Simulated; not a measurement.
## H_O in Al2O3 (R-3c), charge +1

Wanted: the geometry of H_O at charge +1 in Al2O3 (R-3c), and the states that it brings. We take a cell of 80 host atoms with 1 O taken out and 1 H put in.

Main program and level: unnamed code; plane-wave PAW DFT, PBEsol; relaxation and single points of a defect supercell at fixed charge in a uniform background.

## 1. Set-up

The cell holds 80 atoms: 32 Al, 47 O and 1 H. Cell: a = 10.278 Å, b = 10.278 Å, c = 10.278 Å, α = 55.3°, β = 55.3°, γ = 55.3°. It derives from Al2O3 (space group R-3c). Nearest the centre at fractional (0.625, 0.278, 0.472): H49 at 0.00 Å, Al2 at 1.86 Å, Al41 at 1.86 Å, Al53 at 1.97 Å, Al54 at 1.97 Å, O16 at 2.53 Å, O80 at 2.53 Å, O58 at 2.62 Å. The cell carries charge +1.

Known beforehand: the electronic dielectric constant, (3.29, 3.29, 3.26), and the static one, (9.66, 9.66, 11.75), from a response run on this crystal (DFPT, PBEsol) at that run's own cell.

The cell's shortest repeat is 9.5 Å.

## 2. Relaxation, PBEsol

Random displacements of about 0.05 Å break the site symmetry at the start, so that the relaxation can reach a distorted minimum if there is one. Forces are taken at one point at (¼, ¼, ¼). The cell holds 1 electron fewer than the neutral one, with a uniform background that keeps it neutral on the whole.

Contents of qp1.relax/input.yaml:

```yaml
crystal:
  lattice:
    - [4.77330533, 2.75586912, 8.67524507]
    - [-4.77330533, 2.75586912, 8.67524507]
    - [0.0, -5.51173823, 8.67524507]
  atoms:
    - { symbol: Al, position: [0.3239766, 0.3239766, 0.3239766] }
    - { symbol: Al, position: [0.4260234, 0.4260234, 0.4260234] }
    - { symbol: Al, position: [0.0739766, 0.0739766, 0.0739766] }
    - { symbol: Al, position: [0.1760234, 0.1760234, 0.1760234] }
    - { symbol: O, position: [0.22208415, 0.02791585, 0.375] }
    - { symbol: O, position: [0.47208415, 0.125, 0.27791585] }
    - { symbol: O, position: [0.02791585, 0.375, 0.22208415] }
    - { symbol: O, position: [0.375, 0.22208415, 0.02791585] }
    - { symbol: O, position: [0.125, 0.27791585, 0.47208415] }
    - { symbol: O, position: [0.27791585, 0.47208415, 0.125] }
    - { symbol: Al, position: [0.3239766, 0.3239766, 0.8239766] }
    - { symbol: Al, position: [0.4260234, 0.4260234, 0.9260234] }
    - { symbol: Al, position: [0.0739766, 0.0739766, 0.5739766] }
    - { symbol: Al, position: [0.1760234, 0.1760234, 0.6760234] }
    - { symbol: O, position: [0.22208415, 0.02791585, 0.875] }
    - { symbol: O, position: [0.47208415, 0.125, 0.77791585] }
    - { symbol: O, position: [0.02791585, 0.375, 0.72208415] }
    - { symbol: O, position: [0.375, 0.22208415, 0.52791585] }
    - { symbol: O, position: [0.125, 0.27791585, 0.97208415] }
    - { symbol: O, position: [0.27791585, 0.47208415, 0.625] }
    - { symbol: Al, position: [0.3239766, 0.8239766, 0.3239766] }
    - { symbol: Al, position: [0.4260234, 0.9260234, 0.4260234] }
    - { symbol: Al, position: [0.0739766, 0.5739766, 0.0739766] }
    - { symbol: Al, position: [0.1760234, 0.6760234, 0.1760234] }
    - { symbol: O, position: [0.22208415, 0.52791585, 0.375] }
    - { symbol: O, position: [0.47208415, 0.625, 0.27791585] }
    - { symbol: O, position: [0.02791585, 0.875, 0.22208415] }
    - { symbol: O, position: [0.375, 0.72208415, 0.02791585] }
    - { symbol: O, position: [0.125, 0.77791585, 0.47208415] }
    - { symbol: O, position: [0.27791585, 0.97208415, 0.125] }
    - { symbol: Al, position: [0.3239766, 0.8239766, 0.8239766] }
    - { symbol: Al, position: [0.4260234, 0.9260234, 0.9260234] }
    - { symbol: Al, position: [0.0739766, 0.5739766, 0.5739766] }
    - { symbol: Al, position: [0.1760234, 0.6760234, 0.6760234] }
    - { symbol: O, position: [0.22208415, 0.52791585, 0.875] }
    - { symbol: O, position: [0.47208415, 0.625, 0.77791585] }
    - { symbol: O, position: [0.02791585, 0.875, 0.72208415] }
    - { symbol: O, position: [0.375, 0.72208415, 0.52791585] }
    - { symbol: O, position: [0.125, 0.77791585, 0.97208415] }
    - { symbol: O, position: [0.27791585, 0.97208415, 0.625] }
    - { symbol: Al, position: [0.8239766, 0.3239766, 0.3239766] }
    - { symbol: Al, position: [0.9260234, 0.4260234, 0.4260234] }
    - { symbol: Al, position: [0.5739766, 0.0739766, 0.0739766] }
    - { symbol: Al, position: [0.6760234, 0.1760234, 0.1760234] }
    - { symbol: O, position: [0.72208415, 0.02791585, 0.375] }
    - { symbol: O, position: [0.97208415, 0.125, 0.27791585] }
    - { symbol: O, position: [0.52791585, 0.375, 0.22208415] }
    - { symbol: O, position: [0.875, 0.22208415, 0.02791585] }
    - { symbol: H, position: [0.625, 0.27791585, 0.47208415] }
    - { symbol: O, position: [0.77791585, 0.47208415, 0.125] }
    - { symbol: Al, position: [0.8239766, 0.3239766, 0.8239766] }
    - { symbol: Al, position: [0.9260234, 0.4260234, 0.9260234] }
    - { symbol: Al, position: [0.5739766, 0.0739766, 0.5739766] }
    - { symbol: Al, position: [0.6760234, 0.1760234, 0.6760234] }
    - { symbol: O, position: [0.72208415, 0.02791585, 0.875] }
    - { symbol: O, position: [0.97208415, 0.125, 0.77791585] }
    - { symbol: O, position: [0.52791585, 0.375, 0.72208415] }
    - { symbol: O, position: [0.875, 0.22208415, 0.52791585] }
    - { symbol: O, position: [0.625, 0.27791585, 0.97208415] }
    - { symbol: O, position: [0.77791585, 0.47208415, 0.625] }
    - { symbol: Al, position: [0.8239766, 0.8239766, 0.3239766] }
    - { symbol: Al, position: [0.9260234, 0.9260234, 0.4260234] }
    - { symbol: Al, position: [0.5739766, 0.5739766, 0.0739766] }
    - { symbol: Al, position: [0.6760234, 0.6760234, 0.1760234] }
    - { symbol: O, position: [0.72208415, 0.52791585, 0.375] }
    - { symbol: O, position: [0.97208415, 0.625, 0.27791585] }
    - { symbol: O, position: [0.52791585, 0.875, 0.22208415] }
    - { symbol: O, position: [0.875, 0.72208415, 0.02791585] }
    - { symbol: O, position: [0.625, 0.77791585, 0.47208415] }
    - { symbol: O, position: [0.77791585, 0.97208415, 0.125] }
    - { symbol: Al, position: [0.8239766, 0.8239766, 0.8239766] }
    - { symbol: Al, position: [0.9260234, 0.9260234, 0.9260234] }
    - { symbol: Al, position: [0.5739766, 0.5739766, 0.5739766] }
    - { symbol: Al, position: [0.6760234, 0.6760234, 0.6760234] }
    - { symbol: O, position: [0.72208415, 0.52791585, 0.875] }
    - { symbol: O, position: [0.97208415, 0.625, 0.77791585] }
    - { symbol: O, position: [0.52791585, 0.875, 0.72208415] }
    - { symbol: O, position: [0.875, 0.72208415, 0.52791585] }
    - { symbol: O, position: [0.625, 0.77791585, 0.97208415] }
    - { symbol: O, position: [0.77791585, 0.97208415, 0.625] }
  host:
    repeats: [2, 2, 2]
    atoms:
      - { symbol: Al, position: [0.6479532, 0.6479532, 0.6479532] }
      - { symbol: Al, position: [0.8520468, 0.8520468, 0.8520468] }
      # ... 8 more atoms of the perfect host
total_charge: 1
basis:
  ecutwfc: 420
  xc_grid: 2
hamiltonian:
  xc: pbesol
  pseudopotentials: { kind: paw, paw: { folder: soft_1 }, xc_functional: pbe }
kpoints:
  mp_grid: { grid: [1, 1, 1], shift: [0.25, 0.25, 0.25] }
scf:
  occupations: { method: fixed }
  max_iter: 100
output:
  forces: true
  charged_corrections:
    epsilon: [3.29, 3.29, 3.26]
    static_epsilon: [9.66, 9.66, 11.75]
    defect_position: [0.625, 0.277916, 0.472084]
relax:
  f_tol: 0.02
  max_steps: 80
  random_displacement: { amplitude: 0.05, seed: 3379 }
checkpoint:
  write: "../qp1.relax.run"
  compress: false
  write_wavefunctions: true
  write_every: 100000
```

The run is started by

```console
dft run input.yaml --threads 4 --pin off --max-ram 7536MiB --backend cpu --events-out ev --progress --plain --runs-dir out
```

Numbers of over 12 decimals in the logs are rounded to 6 here.

The program printed:

```text
[... repeated set-up lines and file paths are left out, and long positions are rounded to six places ...]
Engine: dft, aarch64-unknown-linux-gnu
Pseudopotentials: kind: paw
Pseudopotential: Al, paw, valence charge 3, recommended cutoff 420 eV (normal), soft_1/Al.paw
Pseudopotential: O, paw, valence charge 6, recommended cutoff 420 eV (normal), soft_1/O.paw
Pseudopotential: H, paw, valence charge 1, recommended cutoff 420 eV (normal), soft_1/H.paw
Functional definition: PBEsol
  exchange = pbesol_x
  correlation = pbesol_c
Crystal: 80 atoms, lattice volume = 684.717 Å³
Basis set: ecut = 420 eV, 13355 PW (Γ), exchange–correlation on 144×144×144 points (8 copies of the dense FFT grid, shifted against one another)
Bands: 269, of which v1, the nominal top of the filled ones, is band 189 counted from 1 (188 counted from 0)
Symmetry: 1 space group operations
k-points: 1
Non-local potential: Al, projectors of the file, l = 0: 2, l = 1: 2, l = 2: 1
Non-local potential: O, projectors of the file, l = 0: 2, l = 1: 2, l = 2: 1
Non-local potential: H, projectors of the file, l = 0: 2, l = 1: 1
PAW form: soft (Blöchl's): semilocal exchange-correlation on the pseudo side does not see the compensation charge
PAW frozen core: Al, regenerated for the run's functional, and the local potential with it (the file was generated under x = pbe(κ = 0.804, μ = 0.219515), c = pbe(β = 0.066725))
PAW frozen core: O, regenerated for the run's functional, and the local potential with it (the file was generated under x = pbe(κ = 0.804, μ = 0.219515), c = pbe(β = 0.066725))
PAW one-centre angular grid: Al, 110 points (default); XC on 64 Gauss nodes
PAW one-centre angular grid: O, 110 points (default); XC on 64 Gauss nodes
PAW one-centre angular grid: H, 110 points (default); XC on 64 Gauss nodes
Initial density: superposition of atomic densities (chi_scale 0.1, normalization cell, long waves kept (reshape's long-wave potential 0.26 eV rms))
Initial wavefunctions: pseudopotential atomic-orbital guess
Functional: x = pbesol(κ = 0.804, μ = 0.123457), c = pbesol(β = 0.046)
SCF iter   1: F=—  HF=-43318.745725 eV  |F-HF|=—  |Δ(HF+E_count)|=         —  Δρ=1.23e-1  dr2=9.77e1  ethr=3.10e-3  ⟨swp⟩=5.0  Hψ=829  notcnv=0  defer=77
preconditioner: auto → Resta (q_TF=auto, 2.471 Å⁻¹)  ε∞=3.3  [insulator: Δε(μ)=6.281 eV  Ē_g=18.186 eV  n_scr=174 (ndim 8)  ℏωp=27.6 eV  f_vac=0.000  ε∞_Penn≈3.3]
SCF iter   2: F=—  HF=-43292.244235 eV  |F-HF|=—  |Δ(HF+E_count)|=    2.65e1  Δρ=4.26e-2  dr2=6.20e0  ethr=3.10e-3  ⟨swp⟩=3.0  Hψ=472  notcnv=0  defer=78
SCF iter   3: F=—  HF=-43290.858806 eV  |F-HF|=—  |Δ(HF+E_count)|=    1.39e0  Δρ=2.11e-2  dr2=1.76e0  ethr=1.64e-3  ⟨swp⟩=2.0  Hψ=279  notcnv=0  defer=78
SCF iter   4: F=—  HF=-43290.541097 eV  |F-HF|=—  |Δ(HF+E_count)|=   3.18e-1  Δρ=2.16e-3  dr2=1.97e-2  ethr=4.66e-4  ⟨swp⟩=2.0  Hψ=337  notcnv=0  defer=78
SCF iter   5: F=—  HF=-43290.543068 eV  |F-HF|=—  |Δ(HF+E_count)|=   1.97e-3  Δρ=1.06e-3  dr2=5.09e-3  ethr=5.21e-6  ⟨swp⟩=2.0  Hψ=384  notcnv=0  defer=78
SCF iter   6: F=—  HF=-43290.543979 eV  |F-HF|=—  |Δ(HF+E_count)|=   9.11e-4  Δρ=3.84e-4  dr2=7.53e-4  ethr=1.35e-6  ⟨swp⟩=2.0  Hψ=298  notcnv=0  defer=78
SCF iter   7: F=—  HF=-43290.544171 eV  |F-HF|=—  |Δ(HF+E_count)|=   1.92e-4  Δρ=1.50e-4  dr2=1.11e-4  ethr=1.99e-7  ⟨swp⟩=2.0  Hψ=334  notcnv=0  defer=78
SCF iter   8: F=-43290.544169 eV  HF=-43290.544170 eV  |F-HF|=4.51e-7  |Δ(HF+E_count)|=   1.43e-6  Δρ=2.48e-5  dr2=3.66e-6  ethr=2.65e-9  ⟨swp⟩=3.0  Hψ=833  notcnv=0
SCF 1 converged in 8 iterations: F = -43290.544169 eV  dr2 = 3.66e-6
  greatest PAW one-centre occupation: 0.858 electrons in one spin orbital (limit 2), on the O atom at site 15 (counted from 0), in its partial waves of l = 0
relax step   1: F+E_penalty+E_count = -43290.54416946 eV  Δ(F+E_penalty+E_count) = +0.000e0 eV  max|allowed force component| = 2.552e0 eV/Å  Δτ_max = 0.0000 Å  (8 SCF iters, dr2 threshold 1.00e-5 eV, accepted)
[... the SCF cycles and remarks between the steps are left out from here to the last step ...]
relax step   2: F+E_penalty+E_count = -43292.57636708 eV  Δ(F+E_penalty+E_count) = -2.032e0 eV  max|allowed force component| = 1.129e0 eV/Å  Δτ_max = 0.1065 Å  (6 SCF iters, dr2 threshold 1.00e-4 eV, accepted)
relax step   3: F+E_penalty+E_count = -43293.43152927 eV  Δ(F+E_penalty+E_count) = -8.552e-1 eV  max|allowed force component| = 1.264e-1 eV/Å  Δτ_max = 0.0831 Å  (5 SCF iters, dr2 threshold 7.97e-5 eV, accepted)
relax step   4: F+E_penalty+E_count = -43293.43984983 eV  Δ(F+E_penalty+E_count) = -8.321e-3 eV  max|allowed force component| = 3.698e-2 eV/Å  Δτ_max = 0.0135 Å  (5 SCF iters, dr2 threshold 9.99e-7 eV, accepted)
SCF iter   1: F=—  HF=-43293.440015 eV  |F-HF|=—  |Δ(HF+E_count)|=         —  Δρ=2.41e-4  dr2=4.18e-4  ethr=7.71e-7  ⟨swp⟩=4.0  Hψ=524  notcnv=0  defer=78
SCF iter   2: F=—  HF=-43293.439923 eV  |F-HF|=—  |Δ(HF+E_count)|=   9.29e-5  Δρ=1.26e-4  dr2=1.15e-4  ethr=1.11e-7  ⟨swp⟩=1.0  Hψ=277  notcnv=0  defer=77
SCF iter   3: F=—  HF=-43293.439893 eV  |F-HF|=—  |Δ(HF+E_count)|=   2.94e-5  Δρ=4.08e-5  dr2=8.18e-6  ethr=3.04e-8  ⟨swp⟩=2.0  Hψ=334  notcnv=0  defer=75
SCF iter   4: F=—  HF=-43293.440347 eV  |F-HF|=—  |Δ(HF+E_count)|=   4.53e-4  Δρ=8.60e-6  dr2=4.01e-7  ethr=2.16e-9  ⟨swp⟩=2.0  Hψ=381  notcnv=0  defer=75
SCF iter   5: F=-43293.440346 eV  HF=-43293.440346 eV  |F-HF|=1.02e-8  |Δ(HF+E_count)|=   6.05e-8  Δρ=2.06e-6  dr2=2.22e-8  ethr=2.65e-11  ⟨swp⟩=4.0  Hψ=761  notcnv=0
SCF 5 converged in 5 iterations: F = -43293.440346 eV  dr2 = 2.22e-8
relax step   5: F+E_penalty+E_count = -43293.44034648 eV  Δ(F+E_penalty+E_count) = -4.967e-4 eV  max|allowed force component| = 5.595e-3 eV/Å  Δτ_max = 0.0069 Å  (5 SCF iters, accepted)
NSCF: frozen V_eff on 1 k-points
the band table was solved once a step of the walk had ended and its energy, with any forces and stress, was formed, with the checks that follow a solve (1409 applications of the Hamiltonian). They found nothing against the state; [...]
SCF converged after 5 iterations
Free energy (F): -43293.440346 eV
Harris-Foulkes:  -43293.440346 eV  (|F-HF|=1.02e-8)
Internal energy: -43293.440346 eV  (E = F + TS)
E sigma→0 (E₀):  -43293.440346 eV
Fermi energy:    7.348169 eV
--- Per-component energies (eV) ---
  E_band       = 415.469709
  E_kinetic    = 8915.726380
  E_local      = -15676.520522  (includes V_loc(G=0)·N_el)
  E_nonlocal   = 2771.689133
  E_hartree    = 5952.291923
  E_xc         = -4606.358593
  E_vxc        = -5319.918500  (∫ρ·V_xc dr)
  E_paw        = -22019.917274  (= ΣΔE_a)
  E_vpaw       = -2180.127041  (= ΣTr[D̂ρ^β])
  E_aug_tail   = 0.036247  (compensation charges beyond the density's cutoff)
  E_ewald      = -18632.658622
  E_core_change = 2.270982  (= ΣΔE_core)
  E_smearing   = -0.000000  (= −TS)
  E_closure    = 0.000000  (closes the sum)
  E_deformation_potential = 18.459550  (in the stress; not in F)
  Σ components = -43293.440346   (vs F -43293.440346, Δ=0.00e0)
--- Forces (eV/Å), atoms counted from 1 ---
  atom   1  Al    -0.00236216     0.00007505     0.00128586
  atom   2  Al     0.00363284     0.00082363     0.00282804
  [... 13 atoms left out ...]
  atom  16  O      0.00138622    -0.00256565    -0.00080368
  [... 1 atom left out ...]
  atom  18  O      0.00220833    -0.00021797     0.00192803
  [... 22 atoms left out ...]
  atom  41  Al    -0.00245183    -0.00282081    -0.00327057
  [... 3 atoms left out ...]
  atom  45  O      0.00089666    -0.00173580    -0.00079160
  [... 3 atoms left out ...]
  atom  49  H     -0.00369462     0.00559450     0.00056642
  [... 3 atoms left out ...]
  atom  53  Al    -0.00270157     0.00220518     0.00448725
  atom  54  Al    -0.00039394     0.00343347    -0.00424646
  [... 3 atoms left out ...]
  atom  58  O     -0.00049127    -0.00189575    -0.00136687
  [... 21 atoms left out ...]
  atom  80  O      0.00060757    -0.00166644     0.00021333
  max |Σ_I F_I| component: 1.32e-5 eV/Å
--- Charged-cell corrections in eV (Makov–Payne, q = +1.000 e, ε = [9.660, 9.660, 11.750]) ---
  F (periodic)     = -43293.440346  (uncorrected; the corrections below are reported, never added to it)
  E_corr1          = +0.228800  (monopole, q²α_M/2ε̄L, of the cell on which ε is isotropic)
  F Makov-Payne    = -43293.211547  (F + E_corr1; no measured alignment; for a localised charge, not one spread in a band: unchecked)
  no potential alignment in this run, which stands beside a crystal: run the host's input off dft write-host-input, and read the two finished runs by dft place-levels (neither reads a slab, a wire or a sheet, whose cell leaves a vacuum)
--- Band table (eV) ---
  k-point 0: bands = ["-11.6020", "-11.0923", "-10.6948", "-10.6406", [... 261 left out ...] "20.3210", "20.3933", "20.4484", "20.5749"]
--- Relaxed structure (5 steps of the walk, 5 accepted, 0 SCFs on fresh bases) ---
  F+E_penalty+E_count = -43293.44034648 eV   max|allowed force component| = 5.595e-3 eV/Å
  atoms:
    - { symbol: Al, position: [0.322829, 0.323811, 0.322165] }
    - { symbol: Al, position: [0.415242, 0.433753, 0.421831] }
    [... 13 atoms left out ...]
    - { symbol: O, position: [0.475979, 0.128496, 0.769923] }
    [... 1 atom left out ...]
    - { symbol: O, position: [0.377653, 0.223446, 0.527090] }
    [... 22 atoms left out ...]
    - { symbol: Al, position: [0.834386, 0.328695, 0.316772] }
    [... 3 atoms left out ...]
    - { symbol: O, position: [0.719266, 0.033760, 0.376634] }
    [... 3 atoms left out ...]
    - { symbol: H, position: [0.624822, 0.289745, 0.460742] }
    [... 3 atoms left out ...]
    - { symbol: Al, position: [0.570089, 0.064370, 0.580036] }
    - { symbol: Al, position: [0.679538, 0.170480, 0.686165] }
    [... 3 atoms left out ...]
    - { symbol: O, position: [0.871968, 0.223431, 0.527081] }
    [... 21 atoms left out ...]
    - { symbol: O, position: [0.773658, 0.980586, 0.622040] }
```

Elapsed: 46 s, on 4 threads of Arm Neoverse V1, shared host; peak memory 1.4 GiB; 2.9 min of CPU time.

Step by step:

| step | energy less that of the first step (eV) | largest force component (eV/Å) |
| --- | --- | --- |
| 1 | 0.0000 | 2.5523 |
| 2 | -2.0322 | 1.1289 |
| 3 | -2.8874 | 0.1264 |
| 4 | -2.8957 | 0.0370 |
| 5 | -2.8962 | 0.0056 |

The atoms that moved most (Å, from the sites as typed, ahead of the random displacement, the mean shift of all atoms taken out):

| atom | dx | dy | dz | length |
| --- | --- | --- | --- | --- |
| Al41 | 0.032 | 0.078 | 0.066 | 0.107 |
| Al2 | -0.084 | 0.011 | -0.066 | 0.107 |
| H49 | -0.052 | 0.091 | 0.000 | 0.105 |
| Al54 | 0.048 | -0.065 | 0.067 | 0.105 |
| Al53 | 0.032 | -0.074 | -0.067 | 0.105 |
| O16 | 0.007 | 0.061 | -0.008 | 0.062 |
| O80 | -0.056 | 0.025 | 0.008 | 0.062 |
| O45 | -0.037 | -0.004 | 0.037 | 0.053 |

The largest force component ends at 0.0056 eV/Å, within the tolerance of 0.02 eV/Å. The energy fell by 2.90 eV, counted from the randomly displaced start.

Neighbours of H49 at the end:

| atom | distance (Å) |
| --- | --- |
| Al2 | 1.916 |
| Al41 | 1.916 |
| Al53 | 2.157 |
| Al54 | 2.158 |
| O80 | 2.559 |
| O16 | 2.559 |
| O18 | 2.618 |
| O58 | 2.618 |
| O47 | 2.650 |
| O65 | 2.650 |

(Continued in part 2 of 2.)

[Logs are printed without paths, hosts, clocks, repeated set-up lines and the standing remarks that a program may print on its own settings, such as how far it seeks lower states.]

[Hosts, paths, dates, database ids (printed as entryN), source tags and the programs' standing remarks are cut or masked in the printed files.]

[A defect's name tells the site on which it was built; relaxed atoms can leave that site.]

[For some hosts the program warned that the k-mesh of the response run may be too coarse for force constants and the static dielectric constant; such warnings are not shown here.]
